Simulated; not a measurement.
## I-4 (COD entry) Al2CdS4, size series (112 atoms) in motion

Aim: follow I-4 (COD entry) Al2CdS4, size series (112 atoms) for a short time with forces from DFT, then look at structure and electrons in the last frame.

Main program and level: unnamed code; Kohn-Sham DFT, PBE, PAW (set soft_2), plane waves.

### Step 1. Set-up

The cell holds 112 atoms: 32 Al, 16 Cd and 64 S. Cell: a = 11.128 Å, b = 11.128 Å, c = 20.640 Å, α = 90.0°, β = 90.0°, γ = 90.0°. It derives from Al2CdS4 (I-4, COD entry), repeated 2×2×2. I-4 (COD entry) Al2CdS4 (cell 5.564, 5.564, 10.32, 90, 90, 90), 2 x 2 x 2 conventional cells; every coordinate displaced by a Gaussian of 0.08 Å.

Limits known from the start: Sampling is at Γ alone, for a cell whose shortest periodic width is 11 Å.

### Step 2. Dynamics started at 300 K

A Nosé–Hoover thermostat steers the temperature while disturbing the dynamics little. The time step is 2.0 fs.

The input, input.yaml:

```yaml
crystal:
  lattice:
    - [11.128, 0.0, 0.0]
    - [0.0, 11.128, 0.0]
    - [0.0, 0.0, 20.64]
  atoms:
    - { symbol: Al, position: [0.00761, 0.25193, 0.1261] }
    - { symbol: Al, position: [0.24717, 0.99757, 0.37622] }
    - { symbol: Al, position: [0.01222, 0.00187, 0.99458] }
    - { symbol: Al, position: [0.24541, 0.24954, 0.24399] }
    [... 102 atom lines left out ...]
    - { symbol: S, position: [0.63486, 0.87655, 0.94197] }
    - { symbol: S, position: [0.87646, 0.61635, 0.93347] }
    - { symbol: S, position: [0.87108, 0.87113, 0.81869] }
    - { symbol: S, position: [0.63156, 0.63244, 0.80873] }
    - { symbol: S, position: [0.86355, 0.63557, 0.68095] }
    - { symbol: S, position: [0.62703, 0.8746, 0.6856] }
kpoints:
  mp_grid: { grid: [1, 1, 1] }
hamiltonian:
  xc: pbe
scf:
  occupations: { method: fermi_dirac, width: 0.025 }
output:
  forces: true
md:
  timestep: 2.0
  n_steps: 101
  ensemble: nvt_nose_hoover
  temperature: 300
  initial_velocities: maxwell_boltzmann
  seed: 7766
```

Command:

```bash
$ dft run input.yaml --threads 8 --pin off --max-ram 15872MiB --backend cpu --events-out ev --progress --plain --runs-dir out
```

Run time: 7.5 min. Hardware: 8 threads of Intel Xeon 6975P-C (Granite Rapids), shared host; peak memory 3.9 GiB.

The program notes that it switched symmetry off.

Rows from the run:

| time (fs) | T (K) | potential (meV/atom) | conserved (meV/atom) |
| --- | --- | --- | --- |
| 0.0 | 300 | 0.0 | 0.00 |
| 14.0 | 831 | -68.9 | -0.32 |
| 26.0 | 1090 | -109.5 | -0.43 |
| 40.0 | 592 | -58.0 | -0.24 |
| 54.0 | 431 | -41.2 | -0.26 |
| 68.0 | 570 | -62.7 | -0.34 |
| 80.0 | 623 | -73.9 | -0.29 |
| 94.0 | 667 | -87.3 | -0.40 |
| 108.0 | 401 | -59.8 | -0.28 |
| 122.0 | 410 | -64.6 | -0.30 |
| 134.0 | 609 | -94.3 | -0.39 |
| 148.0 | 595 | -99.9 | -0.43 |
| 162.0 | 337 | -72.2 | -0.33 |
| 176.0 | 365 | -79.0 | -0.38 |
| 188.0 | 504 | -100.1 | -0.42 |
| 202.0 | 524 | -108.1 | -0.44 |

Mean square displacement from the first frame to the last: Al 0.046 Å², Cd 0.050 Å², S 0.053 Å².

The mean square displacement by time lag:

| time lag (fs) | Al (Å²) | Cd (Å²) | S (Å²) |
| --- | --- | --- | --- |
| 2.0 | 1.8e-4 | 1.8e-5 | 2.1e-4 |
| 6.0 | 0.00158 | 1.6e-4 | 0.00191 |
| 10.0 | 0.00429 | 4.4e-4 | 0.00523 |
| 14.0 | 0.00808 | 8.5e-4 | 0.0100 |
| 18.0 | 0.0126 | 0.00138 | 0.0160 |
| 22.0 | 0.0175 | 0.00203 | 0.0228 |
| 26.0 | 0.0223 | 0.00278 | 0.0300 |
| 30.0 | 0.0267 | 0.00363 | 0.0374 |
| 34.0 | 0.0302 | 0.00455 | 0.0444 |
| 38.0 | 0.0327 | 0.00553 | 0.0509 |
| 42.0 | 0.0342 | 0.00656 | 0.0564 |
| 46.0 | 0.0345 | 0.00762 | 0.0609 |
| 52.0 | 0.0335 | 0.00925 | 0.0656 |
| 56.0 | 0.0321 | 0.0103 | 0.0673 |
| 60.0 | 0.0305 | 0.0114 | 0.0679 |
| 64.0 | 0.0289 | 0.0125 | 0.0675 |
| 68.0 | 0.0276 | 0.0135 | 0.0663 |
| 72.0 | 0.0268 | 0.0145 | 0.0645 |
| 76.0 | 0.0267 | 0.0154 | 0.0621 |
| 80.0 | 0.0273 | 0.0163 | 0.0594 |
| 84.0 | 0.0287 | 0.0172 | 0.0565 |
| 88.0 | 0.0309 | 0.0180 | 0.0536 |
| 92.0 | 0.0338 | 0.0187 | 0.0508 |
| 96.0 | 0.0371 | 0.0195 | 0.0484 |
| 102.0 | 0.0421 | 0.0205 | 0.0455 |

Over the second half of 202 fs the temperature averages 468 K with swings of 104 K r.m.s. The conserved energy stays within 0.45 meV/atom. From first frame to last S has the largest mean square displacement, 0.053 Å² at the end; the farthest move is 0.49 Å. The mean temperature of 468 K lies well off the 300 K of the input, so the thermostat hasn't yet brought the run to equilibrium. The run spans 0.20 ps, too short for its means to be equilibrium values.

### Step 3. Structure statistics late in the run

The g(r) is a mean over the second half; what follows it is taken at the last frame.

Density 3.06 g/cm³, 22.82 Å³ an atom.

Mean of 14 frames. g(r), total and by pair (bins of 0.2 Å):

| r (Å) | total | S-S | S-Al | S-Cd | Al-Al | Al-Cd | Cd-Cd |
| --- | --- | --- | --- | --- | --- | --- | --- |
| 2.00 | 0.03 | 0.00 | 0.09 | 0.00 | 0.00 | 0.00 | 0.00 |
| 2.20 | 2.55 | 0.00 | 7.81 | 0.00 | 0.00 | 0.00 | 0.00 |
| 2.40 | 1.92 | 0.00 | 4.29 | 3.17 | 0.00 | 0.00 | 0.00 |
| 2.60 | 0.98 | 0.00 | 0.10 | 5.81 | 0.00 | 0.00 | 0.00 |
| 2.80 | 0.12 | 0.00 | 0.00 | 0.75 | 0.00 | 0.00 | 0.00 |
| 3.00 | 0.00 | 0.00 | 0.00 | 0.00 | 0.00 | 0.00 | 0.00 |
| 3.20 | 0.00 | 0.00 | 0.00 | 0.00 | 0.00 | 0.00 | 0.00 |
| 3.40 | 0.32 | 0.98 | 0.00 | 0.00 | 0.00 | 0.00 | 0.00 |
| 3.60 | 1.37 | 3.38 | 0.00 | 0.02 | 1.49 | 1.72 | 0.00 |
| 3.80 | 2.73 | 4.53 | 0.00 | 0.17 | 6.22 | 8.77 | 0.00 |
| 4.00 | 1.46 | 2.13 | 0.04 | 1.11 | 1.12 | 5.93 | 0.00 |
| 4.20 | 1.16 | 1.40 | 1.13 | 1.73 | 0.01 | 0.61 | 0.00 |
| 4.40 | 1.59 | 0.48 | 2.96 | 2.88 | 0.00 | 0.00 | 0.00 |
| 4.60 | 1.54 | 0.09 | 2.99 | 3.26 | 0.00 | 0.00 | 0.00 |
| 4.80 | 0.74 | 0.01 | 1.92 | 0.63 | 0.00 | 0.15 | 0.00 |
| 5.00 | 0.25 | 0.35 | 0.21 | 0.02 | 0.00 | 0.76 | 0.00 |
| 5.20 | 0.31 | 0.68 | 0.00 | 0.00 | 0.03 | 1.04 | 0.23 |
| 5.40 | 0.47 | 0.80 | 0.06 | 0.01 | 1.18 | 0.43 | 2.50 |
| 5.60 | 1.03 | 1.14 | 0.88 | 0.49 | 2.44 | 0.02 | 4.42 |
| 5.80 | 1.23 | 0.27 | 1.82 | 2.96 | 0.47 | 0.00 | 0.94 |
| 6.00 | 0.78 | 0.03 | 1.42 | 1.83 | 0.00 | 0.00 | 0.23 |
| 6.20 | 0.55 | 0.43 | 1.00 | 0.24 | 0.17 | 0.01 | 1.30 |
| 6.40 | 1.23 | 2.23 | 0.30 | 0.03 | 3.31 | 0.19 | 5.44 |
| 6.60 | 1.67 | 2.50 | 0.59 | 0.37 | 4.50 | 1.94 | 3.98 |
| 6.80 | 1.65 | 2.08 | 0.99 | 0.68 | 3.28 | 2.90 | 1.17 |
| 7.00 | 1.19 | 1.17 | 1.82 | 0.81 | 0.38 | 0.57 | 0.09 |
| 7.20 | 0.82 | 0.46 | 1.41 | 1.29 | 0.00 | 0.05 | 0.00 |
| 7.40 | 0.64 | 0.59 | 0.45 | 1.35 | 0.00 | 1.00 | 0.00 |

Bonds by pair of elements; cutoffs follow the first minimum of g(r), held within bounds set by covalent radii, and pairs that aren't listed don't count as bonded:

| pair A-B | cutoff (Å) | bonds | mean length (Å) | spread (Å) | shortest (Å) | B about A | A about B |
| --- | --- | --- | --- | --- | --- | --- | --- |
| S-Al | 2.88 | 128 | 2.29 | 0.07 | 2.06 | 2 | 4 |
| S-Cd | 3.18 | 64 | 2.55 | 0.073 | 2.40 | 1 | 4 |

How many atoms have how many bonded neighbours:

| element | mean | 3 | 4 |
| --- | --- | --- | --- |
| Al | 4 | 0 | 32 |
| Cd | 4 | 0 | 16 |
| S | 3 | 64 | 0 |

Bond angles (no mean is given where the spread exceeds 20°):

| angle | count | mean (°) | spread (°) |
| --- | --- | --- | --- |
| S-Al-S | 192 | 110 | 5.5 |
| Al-S-Cd | 128 | 106 | 4.5 |
| S-Cd-S | 96 | 109 | 5.3 |
| Al-S-Al | 64 | 112 | 3.1 |

Rings of the network by King's shortest-path rule, up to 12 atoms, one path for each pair of neighbours; H, halogens, alkali and alkaline-earth atoms are left out, and the last column divides by all other atoms, bonded or not:

| ring size (atoms) | rings | per network atom |
| --- | --- | --- |
| 6 | 64 | 0.571 |
| 8 | 32 | 0.286 |

First main peaks of g(r), for some of the pairs, lie near 3.68 Å (S-S), 2.24 Å (S-Al), 2.61 Å (S-Cd), 3.79 Å (Al-Al) and 3.86 Å (Al-Cd). Counting bonds as in the table, all Al atoms have 4, all Cd atoms have 4 and all S atoms have 3 bonded neighbours. The S-Al-S angle averages 110° with a spread of 6°. Rings of 6 atoms are the most common (67 % of those counted); sizes run from 6 to 8.

### Step 4. Single point at the last frame

The last frame is solved once more, with the analyses that the dynamics left out.

The input, input.yaml:

```yaml
crystal:
  lattice:
    - [11.128, 0.0, 0.0]
    - [0.0, 11.128, 0.0]
    - [0.0, 0.0, 20.64]
  atoms:
    - { symbol: Al, position: [0.99692, 0.24949, 0.12091] }
    - { symbol: Al, position: [0.25457, 0.00899, 0.37455] }
    - { symbol: Al, position: [0.9969, 0.00605, 0.99958] }
    - { symbol: Al, position: [0.24196, 0.2495, 0.24763] }
    [... 102 atom lines left out ...]
    - { symbol: S, position: [0.60519, 0.88183, 0.93514] }
    - { symbol: S, position: [0.86531, 0.61944, 0.9379] }
    - { symbol: S, position: [0.85422, 0.85656, 0.82452] }
    - { symbol: S, position: [0.628, 0.62987, 0.81809] }
    - { symbol: S, position: [0.86008, 0.63309, 0.68255] }
    - { symbol: S, position: [0.63374, 0.87554, 0.682] }
kpoints:
  mp_grid: { grid: [1, 1, 1] }
hamiltonian:
  xc: pbe
scf:
  occupations: { method: fermi_dirac, width: 0.025 }
output:
  forces: true
  stress: true
  populations: true
  dos:
    method: { smearing: { sigma: 0.15 } }
    de: 0.1
    projected: { site_lists: { Al: [Al], Cd: [Cd], S: [S] } }
  eigenvalues: true
  write_density: true
  write_potential: true
  volumetric_format: npy
  elf: true
```

Elapsed: 13 s, on 8 threads; peak memory 3.6 GiB; 94 s of CPU time.

Read from the output:

| Property | Result |
| --- | --- |
| free energy | -207108.0012 eV |
| free energy per atom | -1849.1786 eV/atom |
| SCF cycles | 7 |
| pressure | 0.7882 GPa |
| r.m.s. force component | 0.6042 eV/Å |
| longest force | 3.482 eV/Å |
| Fermi energy | 5.746 eV |
| gap (highest filled to lowest empty level) | 2.593 eV |
| spilling of the projection | 0.008674 |

Length of the force by element:

| element | coordination | atoms | mean length of the force (eV/Å) | spread | least | most |
| --- | --- | --- | --- | --- | --- | --- |
| Al | all | 32 | 1.12 | 0.545 | 0.406 | 2.72 |
| Cd | all | 16 | 0.594 | 0.255 | 0.212 | 1.22 |
| S | all | 64 | 0.893 | 0.495 | 0.183 | 3.48 |

Löwdin charges by element (they lack the spilled electrons, 0.062 e an atom on average):

| element | coordination | atoms | mean charge (e) | spread | least | most |
| --- | --- | --- | --- | --- | --- | --- |
| Al | all | 32 | 0.570 | 0.0206 | 0.534 | 0.610 |
| Cd | all | 16 | 1.31 | 0.0073 | 1.29 | 1.32 |
| S | all | 64 | -0.504 | 0.0181 | -0.552 | -0.454 |

States in the cell by windows of 1 eV, zero at the Fermi level; the larger projections on atomic orbitals stand beside the total:

| from (eV) | to (eV) | total | S p | Cd d | Al p | Al s |
| --- | --- | --- | --- | --- | --- | --- |
| -10 | -9 | 0.0 | 0.0 | 0.0 | 0.0 | 0.0 |
| -9 | -8 | 159.8 | 5.9 | 150.2 | 1.1 | 0.8 |
| -8 | -7 | 0.1 | 0.0 | 0.1 | 0.0 | 0.0 |
| -7 | -6 | 34.5 | 20.4 | 0.9 | 1.9 | 9.2 |
| -6 | -5 | 32.3 | 19.6 | 0.7 | 2.7 | 4.4 |
| -5 | -4 | 69.9 | 48.4 | 1.1 | 11.1 | 1.8 |
| -4 | -3 | 73.4 | 57.9 | 0.9 | 9.6 | 0.8 |
| -3 | -2 | 100.6 | 88.2 | 1.7 | 5.8 | 0.5 |
| -2 | -1 | 73.3 | 67.6 | 1.1 | 1.6 | 0.2 |
| -1 | 1 | 0.0 | 0.0 | 0.0 | 0.0 | 0.0 |
| 1 | 2 | 5.9 | 0.8 | 0.0 | 0.9 | 0.6 |
| 2 | 3 | 32.7 | 5.6 | 0.0 | 9.2 | 3.3 |
| 3 | 4 | 82.4 | 16.8 | 0.1 | 22.0 | 15.1 |
| 4 | 5 | 72.5 | 12.3 | 0.1 | 24.1 | 4.9 |

Between -26 and -10 eV lie 128 more states.

The stored curve holds about 672 of the 800 electrons; the rest, give or take the few that broadening carries across the Fermi level, lie in deeper levels below its range.

The levels nearest the highest filled one (over half full), pooled over k-points and spins:

| level less the highest filled one (eV) | occupation |
| --- | --- |
| -0.141 | 2 |
| -0.124 | 2 |
| -0.115 | 2 |
| -0.092 | 2 |
| -0.0711 | 2 |
| 0 | 2 |
| 2.59 | 0 |
| 3.23 | 0 |
| 3.28 | 0 |
| 3.30 | 0 |
| 3.37 | 0 |
| 3.44 | 0 |

Mean Löwdin charges: Al +0.57, Cd +1.31, S -0.50 e (they miss 0.87 % of the electrons, so they add up to more than the cell's charge).

### Step 5. Summary of results

- mean temperature, second half: 467.6 K
- temperature swing, second half: 103.9 K
- slope of the conserved energy against time, by least squares: -0.9064 meV/atom/ps
- free energy per atom: -1849.1786 eV/atom
- density: 3.063 g/cm³
- pressure: 0.7882 GPa
- r.m.s. force component: 0.6042 eV/Å
- gap (highest filled to lowest empty level): 2.593 eV
- wall time of the 2 DFT runs: 7.7 min

What this shows: Over the second half of 202 fs the temperature averages 468 K with swings of 104 K r.m.s. The conserved energy stays within 0.45 meV/atom. The mean temperature of 468 K lies well off the 300 K of the input, so the thermostat hasn't yet brought the run to equilibrium. The run spans 0.20 ps, too short for its means to be equilibrium values. Counting bonds as in the table, all Al atoms have 4, all Cd atoms have 4 and all S atoms have 3 bonded neighbours. The highest filled and lowest empty levels differ by 2.59 eV at Γ alone; the mesh holds the band edges only if they fold onto it, so the gap at this level can be narrower or closed, while semilocal functionals tend to narrow gaps against experiment.

Caveats: The pressure of a single frame lacks the kinetic term, about 0.28 GPa here.

[Logs are printed without paths, hosts, clocks, repeated set-up lines and the standing remarks that a program may print on its own settings, such as how far it seeks lower states.]

[Hosts, paths, dates, database ids (printed as entryN), source tags and the programs' standing remarks are cut or masked in the printed files.]
